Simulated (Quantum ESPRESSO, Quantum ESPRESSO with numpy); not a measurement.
# Strain and the band edges of Ca2Pb, part 3 of 3

Wanted: volume and shear deformation potentials of Ca2Pb, with elastic constants from the same runs. The cell was relaxed beforehand at this level; its volume lies 2.9 % under that of the starting entry.

Quantum ESPRESSO 7.5; DFT PBEsol, scalar-relativistic, plane waves, PseudoDojo stringent norm-conserving pseudopotentials.

So far. Step 10 (Ground state of the strained cell: along z, -1 %): The run ends at a pressure of 0.27 GPa.

### Step 15. Strained cell: shear along [111], -1 %

The input, bands.in:

```
&CONTROL
  verbosity = 'high'
  calculation   = 'bands'
  prefix        = 'x'
  outdir        = './tmp'
  pseudo_dir    = './pseudo'
/
&SYSTEM
  nbnd = 28
  ibrav       = 0
  nat         = 3
  ntyp        = 2
  ecutwfc     = 88.0
  occupations = 'fixed'
/
&ELECTRONS
  diago_full_acc = .true.
  diago_thr_init = 1.0d-9
  conv_thr         = 1.0d-10
  mixing_beta      = 0.7
  electron_maxstep = 100
/
ATOMIC_SPECIES
 Ca     40.0780  Ca.upf
 Pb    207.2000  Pb.upf
CELL_PARAMETERS angstrom
    -0.075283869    3.726551517    3.726551517
     3.726551517   -0.075283869    3.726551517
     3.726551517    3.726551517   -0.075283869
ATOMIC_POSITIONS crystal
 Ca     0.748615126   0.748615126   0.748615126
 Ca     0.251384874   0.251384874   0.251384874
 Pb     0.000000000   0.000000000   0.000000000
K_POINTS crystal
 8
   0.000000000  0.500000000  0.500000000 1
   0.500000000  0.000000000  0.500000000 1
   0.500000000  0.500000000  0.000000000 1
   0.000000000  0.000000000  0.000000000 1
   0.000000000  0.500000000  0.000000000 1
   0.500000000  0.000000000  0.000000000 1
   0.000000000  0.000000000  0.500000000 1
   0.500000000  0.500000000  0.500000000 1
```

Started as:

```console
> OMP_NUM_THREADS=1 mpirun -n 4 pw.x -nk 4 -in bands.in > bands.out
```

Log:

```text
[banner, memory and clock lines left out]
Program PWSCF v.7.5

     Atomic positions and unit cell read from directory:
     ./tmp/x.save/

     Message from routine setup:
     using ibrav=0 with symmetry is DISCOURAGED, use correct ibrav instead

     G-vector sticks info

     bravais-lattice index     =            0
     lattice parameter (alat)  =       9.9601  a.u.
     unit-cell volume          =     719.6333 (a.u.)^3
     number of atoms/cell      =            3
     number of atomic types    =            2
     number of electrons       =        42.00
[...]
10.3293  10.3364  10.7197  10.7450

          k = 0.0071 0.0071 0.7002 ( 10036 PWs)   bands (ev):

[...]
10.3293  10.3364  10.7197  10.7450

          k = 0.0000 0.0000 0.0000 ( 10033 PWs)   bands (ev):

[...]
11.4566  11.4566  11.4600  11.7025

     [... levels at further points cut ...]
          k = 0.3572 0.3572 0.3572 ( 10080 PWs)   bands (ev):

[...]
-15.0629 -15.0568 -15.0550 -15.0550  -8.4414  -8.4259  -8.4259  -8.3900
    -8.3900  -0.5131   4.8635   6.7664   6.7664   9.0126   9.0805   9.0805
     9.5161  10.2089  10.2089  10.4630

     XML data file, pseudopotentials, collected wavefunctions
```

Elapsed: 6.4 s, on 4 MPI ranks of Arm Neoverse V2, shared host; peak memory 0.22 GiB; 25 s of CPU time.

From the highest filled level of the list; bands 1 to 21 are filled. Levels at the listed points:

| k1 | k2 | k3 | band 19 (eV) | band 20 (eV) | band 21 (eV) | band 22 (eV) | band 23 (eV) | band 24 (eV) |
| --- | --- | --- | --- | --- | --- | --- | --- | --- |
| 0 | 0.5 | 0.5 | -2.082 | -0.169 | -0.0446 | 0.5588 | 1.535 | 2.253 |
| 0.5 | 0 | 0.5 | -2.082 | -0.169 | -0.0446 | 0.5588 | 1.535 | 2.253 |
| 0.5 | 0.5 | 0 | -2.082 | -0.169 | -0.0446 | 0.5588 | 1.535 | 2.253 |
| 0 | 0 | 0 | -0.3172 | -0.3172 | -0.2003 | 0.9472 | 1.847 | 1.847 |
| 0 | 0.5 | 0 | -2.102 | -0.0565 | 0 | 2.172 | 2.231 | 2.383 |
| 0.5 | 0 | 0 | -2.102 | -0.0565 | 0 | 2.172 | 2.231 | 2.383 |
| 0 | 0 | 0.5 | -2.102 | -0.0565 | 0 | 2.172 | 2.231 | 2.383 |
| 0.5 | 0.5 | 0.5 | -2.01 | -0.107 | -0.107 | 2.139 | 2.207 | 2.207 |

### Step 16. Deformation potentials

Levels of different cells share no zero. Differences between bands need none; single edges are taken against the potential at the nuclei and a deep semicore band.

This step: DFT PBEsol, scalar-relativistic, plane waves, PseudoDojo stringent norm-conserving pseudopotentials (Quantum ESPRESSO with numpy post-processing).

Numbers from this step:

```
bulk modulus                            : 30.8 GPa
conduction volume potential             : 0.68 eV, from the deepest semicore band
valence volume potential                : 0.33 eV, from the deepest semicore band
C11                                     : 63.4 GPa
C12                                     : 14.4 GPa
C44                                     : 18.4 GPa
Ξu of the X valleys                     : -1.387 eV, Herring-Vogt Xi_u of that conduction valley
effective acoustic potentials           : 1.16 eV, electrons, as the scattering model takes them: the volume part, with a shear part where a uniaxial potential or b and d were obtained; below cubic symmetry the r.m.s. over the strain directions that were run, each counted once
volume deformation potential of the gap : 0.35 eV, dE_gap/dlnV
pressure coefficient of the gap         : -11.4 meV/GPa
```

Central differences at +-0.01; hydro per unit volume strain; trig: xy = yz = xz; mean over a degenerate set; potential at the nuclei: smooth potential under a Gaussian of 0.2 Å, mean over atoms; neither reference gives absolute potentials. Deformation, by row:

| strain | band | point | kx (Å⁻¹) | ky (Å⁻¹) | kz (Å⁻¹) | dE/d(strain), from the electrostatic potential at the nuclei (eV) | the same from the deepest semicore band (eV) | lowest branch less the mean (eV) | highest branch less the mean (eV) |
| --- | --- | --- | --- | --- | --- | --- | --- | --- | --- |
| hydro | conduction | X | -0.835 | 0 | 0 | 2.936 | 0.68 | - | - |
| hydro | conduction | Γ | 0 | 0 | 0 | -1.157 | -3.413 | - | - |
| hydro | valence | L | -0.417 | 0.417 | -0.417 | 2.586 | 0.33 | 0 | 0 |
| zz | conduction | X | -0.835 | 0 | 0 | 3.398 | 1.139 | - | - |
| zz | conduction | X | 0 | 0 | -0.835 | 2.011 | -0.248 | - | - |
| zz | conduction | Γ | 0 | 0 | 0 | -1.155 | -3.414 | - | - |
| zz | valence | L | -0.417 | 0.417 | -0.417 | 2.585 | 0.326 | -2.116 | 2.116 |
| trig | conduction | X | -0.835 | 0 | 0 | -0.002 | 0.016 | - | - |
| trig | conduction | Γ | 0 | 0 | 0 | -0.047 | -0.029 | - | - |
| trig | valence | L | -0.417 | 0.417 | -0.417 | -1.909 | -1.892 | -2.919 | 2.919 |
| trig | valence | L | -0.417 | -0.417 | -0.417 | 5.629 | 5.646 | 0 | 0 |

One per cent more volume, by uniform scaling, moves the gap of 0.62 eV by +4 meV.

### Step 17. Results

```
bulk modulus                            : 30.8 GPa
conduction volume potential             : 0.68 eV, from the deepest semicore band
valence volume potential                : 0.33 eV, from the deepest semicore band
C11                                     : 63.4 GPa
C12                                     : 14.4 GPa
C44                                     : 18.4 GPa
Ξu of the X valleys                     : -1.387 eV, Herring-Vogt Xi_u of that conduction valley
effective acoustic potentials           : 1.16 eV, electrons, as the scattering model takes them: the volume part, with a shear part where a uniaxial potential or b and d were obtained; below cubic symmetry the r.m.s. over the strain directions that were run, each counted once
volume deformation potential of the gap : 0.35 eV, dE_gap/dlnV
pressure coefficient of the gap         : -11.4 meV/GPa
```

In words: The gap changes by 0.35 eV per unit of uniform volume strain, and by -11 meV per GPa of hydrostatic pressure. Uniform shrinking of the cell narrows the gap. A stretch along a cube axis splits the equivalent conduction valleys, which repopulates them and changes the conductivity mass. Differences between bands need no reference. Shifts of a single edge depend on the reference, and neither one used here is absolute. Spin–orbit coupling is left out, which can shift and split bands of the heavier elements.

[Launcher and loader lines and one remark on files are left out of these logs.]

[Logs are printed without paths, hosts, clocks, repeated set-up lines and the standing remarks that a program may print on its own settings, such as how far it seeks lower states.]

[Hosts, paths, dates, database ids (printed as entryN), source tags and the programs' standing remarks are cut or masked in the printed files.]
